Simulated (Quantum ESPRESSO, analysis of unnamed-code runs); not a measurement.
Computed results, one entry a study.

**MgB2C2 (Pnnm):H_i (+1), modes by finite differences (Quantum ESPRESSO)**

The cell holds 61 atoms: 12 Mg, 24 B, 24 C and 1 H. Its edges and angles: a = 8.536 Å, b = 8.536 Å, c = 8.305 Å, α = 90.0°, β = 90.0°, γ = 65.6°. It derives from MgB2C2. Nearest the centre at fractional (0.770, 0.185, 0.168): H61 at 0.82 Å, C13 at 1.96 Å, B6 at 2.10 Å, C15 at 2.12 Å, B32 at 2.14 Å, B12 at 2.15 Å, C38 at 2.25 Å, C18 at 2.26 Å. The cell carries charge +1.

| Quantity | Value |
| --- | --- |
| method | Quantum ESPRESSO plane-wave DFT, PBEsol, PseudoDojo 0.4.1 SR PBEsol standard potentials; relaxation of all atoms of a defect supercell at fixed charge in a uniform background (and 2 further levels or steps) |
| program | Quantum ESPRESSO 7.5 and analysis of the unnamed code runs 0.2.0 |
| settings of one run | cutoff 1142.88 eV, 152 bands, potential files C: C.upf, B: B.upf, Mg: Mg.upf, H: H.upf, valence C: 4.0, B: 3.0, Mg: 10.0, H: 1.0 e, potential kinds C: nc, B: nc, Mg: nc, H: nc |
| cost | 25 runs, 20 min in all on 4 MPI ranks of Arm Neoverse V2, shared host (the runs of this entry) |
| notes | The cell carries charge +1 in a uniform background. Limits: harmonic modes at zero temperature, one cell at the zone centre, and PBEsol’s own bond lengths, which move frequencies by a few per cent; hydrogen in a bridge or a short hydrogen bond is strongly anharmonic, and modes on the outer displaced atoms depend on the cut. |
| atoms displaced | 4 |
| highest modes | 2485, 1036, 1009, 938 cm⁻¹ |
| highest mode lies on | H61, share 0.93 |

The highest mode lies at 2485 cm⁻¹, with a share of 0.93 on H61. In the relaxed cell the nearest neighbours of H61 are C13 at 1.15 Å, B10 at 1.98 Å and B30 at 1.98 Å.

[Hosts, paths, dates, database ids (printed as entryN), source tags and the programs' standing remarks are cut or masked in the printed files.]
